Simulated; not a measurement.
# PbSe (Clausthalite): a many-body input that goes wrong, and its mend

What is wrong with this input for PbSe (Clausthalite)?

Calculated with an electronic-structure code; G0W0 on PBE, plane waves, PAW; PAW set soft_1.

**1. The structure**

Symmetry: Fm-3m, No. 225, cubic system. The conventional cell has a = 6.121 Å, b = 6.121 Å, c = 6.121 Å, α = 90.00°, β = 90.00°, γ = 90.00°. Nearest to Pb lie 6 Se at 3.06 Å. Nearest to Se lie 6 Pb at 3.06 Å. Farther neighbours and most contacts between anions are not listed.

The cell and positions come from the Crystallography Open Database and are kept as given unless a step says otherwise. Spin-orbit coupling is left out unless a step names it.

**2. First try**

Input file input.yaml:

```yaml
crystal:
  lattice:
    - [0.0, 3.06065, 3.06065]
    - [3.06065, 0.0, 3.06065]
    - [3.06065, 3.06065, 0.0]
  atoms:
    - { symbol: Pb, position: [0.0, 0.0, 0.0] }
    - { symbol: Se, position: [0.5, 0.5, 0.5] }
kpoints:
  mp_grid: { grid: [4, 4, 4] }
hamiltonian:
  xc: pbe
  pseudopotentials: { kind: paw, paw: { folder: soft_1 } }
scf:
  occupations: { method: fixed }
gw:
  n_empty_bands: 4
  ecut_chi: 40
  qp_bands: [v2, c2]
  qp_kpoints: band_edges
  screening: { model: contour_deformation }
```

Started as:

```console
> dft run input.yaml --threads 3 --pin off --max-ram 92160MiB --backend cuda --events-out ev --progress --plain --runs-dir out --devices 1 --max-vram 13GiB
```

Numbers of over 12 decimals in the logs are rounded to 6 here.

Log:

```text
GPUs: using 1 of 1 available (devices: 1).
Engine: dft, x86_64-unknown-linux-gnu
Pseudopotentials: kind: paw
Pseudopotential: Pb, paw, valence charge 14, recommended cutoff 420 eV (normal), soft_1/Pb.paw
Pseudopotential: Se, paw, valence charge 16, recommended cutoff 420 eV (normal), soft_1/Se.paw
Functional definition: PBE
  parameter kappa = 0.804
  parameter beta = 0.066725
  exchange = pbe_x(kappa = kappa, mu = beta*pi^2/3)
  correlation = pbe_c(beta = beta)
device memory: the entry about to start is reckoned to put 1.0 GiB on a device that reports 45.8 GiB free (of which the cap on the GPU budget leaves the run 13.0 GiB)
GPU FFT provider: cuFFT
GPU libraries: cuBLAS 13.8.2, cuFFT 12.4.0, cuSOLVER 12.3.4
Crystal: 2 atoms, lattice volume = 57.342 Å³
Basis set: ecut = 420 eV, 1139 PW (Γ)
Bands: 19, of which v1, the nominal top of the filled ones, is band 15 counted from 1 (14 counted from 0)
Symmetry: 48 space group operations
Space group: Fm-3m (ITA 225), of the structure as read, at distance tolerance 3.9e-5 Å
k-points: 8 of 64
Non-local potential: Pb, projectors of the file, l = 0: 2, l = 1: 2, l = 2: 2, l = 3: 1
Non-local potential: Se, projectors of the file, l = 0: 2, l = 1: 2, l = 2: 3, l = 3: 1
PAW form: soft (Blöchl's): semilocal exchange-correlation on the pseudo side does not see the compensation charge
PAW one-centre angular grid: Pb, 590 points (default); XC on 64 Gauss nodes
PAW one-centre angular grid: Se, 590 points (default); XC on 64 Gauss nodes
Initial density: superposition of atomic densities (chi_scale 0.1, normalization cell, long waves kept (reshape's long-wave potential 0.00 eV rms))
Initial wavefunctions: pseudopotential atomic-orbital guess
GPU buffer pool allocated for 27000 grid points (all kernels)
GPU transforms: local potential and band sums: pruned to the plane-wave sphere, on 30×30×30
Functional: x = pbe(κ = 0.804, μ = 0.219515), c = pbe(β = 0.066725)
SCF iter   1: F=—  HF=-17379.111915 eV  |F-HF|=—  |Δ(HF+E_count)|=         —  Δρ=2.11e-2  dr2=4.02e-1  ethr=3.10e-3  ⟨swp⟩=5.1  Hψ=627  notcnv=0  defer=11
preconditioner: auto → none  [insulator: Δε(μ)=0.450 eV  Ē_g=15.276 eV  n_scr=14 (ndim 8)  ℏωp=21.9 eV  f_vac=0.000  ε∞_Penn≈3.1]
SCF iter   2: F=—  HF=-17379.029610 eV  |F-HF|=—  |Δ(HF+E_count)|=   8.23e-2  Δρ=9.16e-3  dr2=4.60e-2  ethr=1.34e-3  ⟨swp⟩=2.5  Hψ=265  notcnv=0  defer=8
SCF iter   3: F=—  HF=-17379.021256 eV  |F-HF|=—  |Δ(HF+E_count)|=   8.35e-3  Δρ=4.28e-3  dr2=1.00e-2  ethr=1.53e-4  ⟨swp⟩=2.6  Hψ=306  notcnv=0  defer=11
SCF iter   4: F=—  HF=-17379.022050 eV  |F-HF|=—  |Δ(HF+E_count)|=   7.93e-4  Δρ=1.93e-3  dr2=2.08e-3  ethr=3.35e-5  ⟨swp⟩=2.9  Hψ=282  notcnv=0  defer=11
SCF iter   5: F=—  HF=-17379.022166 eV  |F-HF|=—  |Δ(HF+E_count)|=   1.16e-4  Δρ=4.11e-4  dr2=1.00e-4  ethr=6.93e-6  ⟨swp⟩=2.9  Hψ=264  notcnv=0  defer=11
SCF iter   6: F=—  HF=-17379.022192 eV  |F-HF|=—  |Δ(HF+E_count)|=   2.57e-5  Δρ=5.41e-5  dr2=1.46e-6  ethr=3.33e-7  ⟨swp⟩=2.0  Hψ=194  notcnv=0  defer=7
SCF iter   7: F=-17379.022192 eV  HF=-17379.022192 eV  |F-HF|=5.06e-9  |Δ(HF+E_count)|=   1.09e-7  Δρ=3.91e-6  dr2=7.74e-9  ethr=3.33e-10  ⟨swp⟩=4.5  Hψ=709  notcnv=0
SCF 1 converged in 7 iterations: F = -17379.022192 eV  dr2 = 7.74e-9
[...]
device memory: the entry about to start is reckoned to put 1.4 GiB on a device that reports 46.4 GiB free (of which the cap on the GPU budget leaves the run 13.0 GiB)
NSCF: frozen V_eff on 8 k-points
[...]
device memory: the entry about to start is reckoned to put 0.9 GiB on a device that reports 46.9 GiB free (of which the cap on the GPU budget leaves the run 13.0 GiB)
NSCF: frozen V_eff on 8 k-points
G₀W₀ screening: q 1/8
[... further progress lines ...]
device memory: the entry about to start is reckoned to put 0.3 GiB on a device that reports 44.1 GiB free (of which the cap on the GPU budget leaves the run 13.0 GiB)
NSCF: frozen V_eff on 1 k-points
SCF converged after 7 iterations
Free energy (F): -17379.022192 eV
Harris-Foulkes:  -17379.022192 eV  (|F-HF|=5.06e-9)
Internal energy: -17379.022192 eV  (E = F + TS)
E sigma→0 (E₀):  -17379.022192 eV
Fermi energy:    8.952970 eV
--- Per-component energies (eV) ---
  E_band       = -427.343176
  E_kinetic    = 402.954029
  E_local      = -3718.643125  (includes V_loc(G=0)·N_el)
  E_nonlocal   = -49.229056
  E_hartree    = 1810.553409
  E_xc         = -292.092382
  E_vxc        = -229.641175  (∫ρ·V_xc dr)
  E_paw        = -12520.857436  (= ΣΔE_a)
  E_vpaw       = -453.889519  (= ΣTr[D̂ρ^β])
  E_aug_tail   = -0.000372  (compensation charges beyond the density's cutoff)
  E_ewald      = -3011.707258
  E_smearing   = -0.000000  (= −TS)
  E_closure    = 0.000000  (closes the sum)
  Σ components = -17379.022192   (vs F -17379.022192, Δ=0.00e0)
--- Band table (eV; the first three rows and the last of 8) ---
  k-point 0: bands = [... 11 lower, 2.6486, 7.0751, 7.0751, 7.0751, 13.6708, 13.6708, 13.6708, 15.4792]
  k-point 1: bands = [... 11 lower, 1.3844, 7.2357, 7.2357, 7.9069, 11.1170, 11.8727, 11.8727, 15.4851]
  k-point 2: bands = [... 11 lower, 0.1519, 7.4827, 7.4827, 8.9530, 9.2475, 10.6578, 10.6578, 17.4956]
  k-point 7: bands = [... 11 lower, 0.9390, 4.7249, 4.7249, 8.1583, 10.8488, 13.9029, 13.9029, 16.6873]
--- G₀W₀: contour deformation, 7 samples at zero and on the imaginary axis and 1 off it, 64 q-points, 4 empty bands' worth ---
  eigenvalues of the whole cell's RPA ε∞ on this k-mesh (on a slab, of 1 + 4πα/V) = 109.3933, 109.3933, 109.3933; static W/v taken at q = 0 is 0.009141
  bands read: the sum over 19 bands ends inside a degenerate multiplet in 2 slots, whose members it reads at an even weight; the widest, k=0: bands 19 to 21 (counted from 1) at 1/3 each
  gw.qp_kpoints: band_edges: 3 of 8 stored k-points solved, in 1 pass; an edge of the gap read off the rows below is read off those points alone
    valence top: of the k-points left out ik 1 came nearest to being solved in a further pass, in band 15 (counted from 1, as in the quasiparticle table): it holds the edge there only if its correction is more favourable than any solved in that band by at least 1.046 eV; those differ by 0.202 eV
    conduction bottom: of the k-points left out ik 1 came nearest to being solved in a further pass, in band 16 (counted from 1, as in the quasiparticle table): it holds the edge there only if its correction is more favourable than any solved in that band by at least 1.869 eV; those differ by 0.261 eV
  `?` marks the rows in doubt; gw_qp.tsv's column doubts and the gw_qp event give each row's grounds
    ik  band        ε_KS         Σx   Σc(E_QP)       V_xc       Z   E_QP_lin       E_QP  E_QP is
     2    14      7.4827   -17.3002     3.1500   -14.7993  0.7033     8.1070     8.1318  root
     2    15      8.9530   -17.0349     2.1487   -15.9273  0.7383     9.9510     9.9941  root
     2    16      9.2475    -8.0201    -2.1304   -11.2887  0.7566    10.2787    10.3857  root ?
     2    17     10.6578    -8.3783    -2.2086   -11.9361  0.7490    11.9151    12.0070  root
     5    14      7.3413   -16.9308     3.1021   -14.4646  0.7020     7.9535     7.9772  root
     5    15      8.1860   -15.9379     2.2162   -14.5966  0.7257     9.0227     9.0609  root
     5    16     10.3407    -9.5875    -2.0293   -12.9489  0.7636    11.6000    11.6728  root
     5    17     11.1384    -9.0292    -2.2450   -12.6959  0.7384    12.4576    12.5601  root ?
     7    14      4.7249   -15.6342     3.9798   -12.0609  0.6342     5.1196     5.1313  root
     7    15      8.1583   -17.3082     2.7102   -15.4367  0.7223     8.9640     8.9969  root
     7    16     10.8488    -8.6563    -2.3471   -12.4022  0.7433    12.1542    12.2476  root
     7    17     13.9029    -8.2665    -3.1316   -12.9111  0.7104    15.3169    15.4159  root
```

Wall time 10 s (1 × NVIDIA H100 80GB HBM3 (shared by 6 runs) with 3 threads of AMD EPYC 7R13 (Zen 3), shared host); peak memory 0.97 GiB; 8.5 s of CPU time.

Reading the cycles: dr2 is the Hartree energy of the density residual (eV), the measure of convergence; HF is the Harris–Foulkes estimate of the energy, which meets the free energy F at convergence.

Q: What is the fault?

The run ended normally, though the input holds a fault or crude settings.

The fault: four empty bands in G0W0. The sums over empty states are cut off almost at the gap, so screening and correlation are far from complete.

It printed a gap of 0.39 eV, which is an artefact of the settings.

**3. A better input**

Now the one-shot GW correction: screening in the RPA, then the self-energy of the levels asked for. This step takes PAW set soft_1 files.

Changes to input.yaml since step 2:

```diff
@@ -16,4 +16,4 @@
 gw:
-  n_empty_bands: 4
-  ecut_chi: 40
+  n_empty_bands: 171
+  ecut_chi: 120
   qp_bands: [v2, c2]
```

Log:

```text
GPUs: using 1 of 1 available (devices: 1).
[...]
GPU FFT provider: cuFFT
GPU libraries: cuBLAS 13.8.2, cuFFT 12.4.0, cuSOLVER 12.3.4
Crystal: 2 atoms, lattice volume = 57.342 Å³
Basis set: ecut = 420 eV, 1139 PW (Γ)
Bands: 19, of which v1, the nominal top of the filled ones, is band 15 counted from 1 (14 counted from 0)
[... 1 set-up line as in the run before ...]
[...]
k-points: 8 of 64
[...]
GPU buffer pool allocated for 27000 grid points (all kernels)
[...]
SCF iter   1: F=—  HF=-17379.111915 eV  |F-HF|=—  |Δ(HF+E_count)|=         —  Δρ=2.11e-2  dr2=4.02e-1  ethr=3.10e-3  ⟨swp⟩=5.1  Hψ=627  notcnv=0  defer=11
[...]
SCF iter   7: F=-17379.022192 eV  HF=-17379.022192 eV  |F-HF|=5.06e-9  |Δ(HF+E_count)|=   1.09e-7  Δρ=3.91e-6  dr2=7.74e-9  ethr=3.33e-10  ⟨swp⟩=4.5  Hψ=709  notcnv=0
SCF 1 converged in 7 iterations: F = -17379.022192 eV  dr2 = 7.74e-9
[...]
2    14      7.4827   -17.3002     2.1143   -14.7993  0.6955     7.0698     7.0961  root
     2    15      8.9530   -17.0349     0.8316   -15.9273  0.7245     8.6655     8.6770  root
     2    16      9.2475    -8.0201    -3.4051   -11.2887  0.7450     9.1125     9.1110  root
     2    17     10.6578    -8.3783    -3.6312   -11.9361  0.7353    10.5849    10.5844  root
     5    14      7.3413   -16.9308     2.0810   -14.4646  0.6946     6.9297     6.9561  root
     5    15      8.1860   -15.9379     1.0275   -14.5966  0.7167     7.8592     7.8722  root
     5    16     10.3407    -9.5875    -3.4413   -12.9489  0.7390    10.2612    10.2608  root
     5    17     11.1384    -9.0292    -3.7053   -12.6959  0.7261    11.1001    11.0998  root
     7    14      4.7249   -15.6342     3.2049   -12.0609  0.6394     4.3363     4.3564  root
     7    15      8.1583   -17.3082     1.5329   -15.4367  0.7104     7.8022     7.8196  root
     7    16     10.8488    -8.6563    -3.7822   -12.4022  0.7310    10.8127    10.8125  root
     7    17     13.9029    -8.2665    -4.7014   -12.9111  0.6922    13.8463    13.8460  root
[key lines of the parts left out:]
SCF converged after 7 iterations
Free energy (F): -17379.022192 eV
Fermi energy:    8.952970 eV
```

It took 14 s on 1 × NVIDIA H100 80GB HBM3 (shared by 6 runs) with 3 threads; peak memory 1.1 GiB.

Numbers from this step:

```yaml
bands_summed: 186
rpa_eps_infinity_on_this_mesh_eigenvalues: 108.0, 108.0, 108.0
plane_waves_in_the_screening_matrix: 169
q_points_in_the_mesh: 64
g0w0_gap_on_the_mesh: 0.4340 eV
k_of_the_valence_top: 0, 0, -0.5
k_of_the_conduction_bottom: 0, 0, -0.5
starting_gap_on_the_mesh: 0.2946 eV
z_at_the_valence_top: 0.7245
z_at_the_conduction_bottom: 0.7450
least_direct_g0w0_gap_on_the_computed_points: 0.4340 eV
```

The gap on the mesh goes from 0.29 eV to 0.43 eV, a correction of +0.14 eV. Between the two edge states, bare exchange in place of the xc potential would open the gap by 4.38 eV, and correlation takes back 4.24 eV.

**4. Summary of results**

| Item | Value |
| --- | --- |
| first try | converged after 10 s |
| better run | G0W0 gap on the mesh 0.43 eV (4×4×4 mesh, 171 empty bands, screening to 120 eV, PAW set soft_1 files) |

**Reading.** The second run differs in: empty bands and screening cutoff (eV). Bands and cutoff are finite, so the gap is not at the basis limit. The miss can reach some tenths of an eV and take either sign; the mesh is an error of its own. The 4×4×4 mesh is coarse for this cell (its supercell is 17 Å along the shortest edge). The RPA ε∞ on it, from the PBE start, is 108.04; such meshes misread the long-range screening, most where the gap is narrow. Where an edge is built on 6p states of lead, bismuth or thallium, scalar-relativistic gaps usually stand too wide, by a few tenths to over one eV. With atoms this heavy and so narrow a gap, spin-orbit coupling can invert the bands. These scalar-relativistic gaps are then model values, not to be set against experiment, and a spin-orbit change taken from DFT can't simply be added. On this mesh the RPA ε∞ passes 90, more than nearly any semiconductor shows; a coarse mesh does this where one point with a narrow direct gap carries much weight. The screening is then too strong, and the G0W0 gap should not be taken as the material's.

[Paths, hosts, dates, memory and timing lines, banners, echoed tables and standing remarks are left out of the program output.]

[Logs are printed without paths, hosts, clocks, repeated set-up lines and the standing remarks that a program may print on its own settings, such as how far it seeks lower states.]

[Runs of the session that timed out or met a known fault of the program may be left out.]

[Cells called generated may have been cut or substituted from an entry of the Crystallography Open Database or the Materials Project.]

[Hosts, paths, dates, database ids (printed as entryN), source tags and the programs' standing remarks are cut or masked in the printed files.]
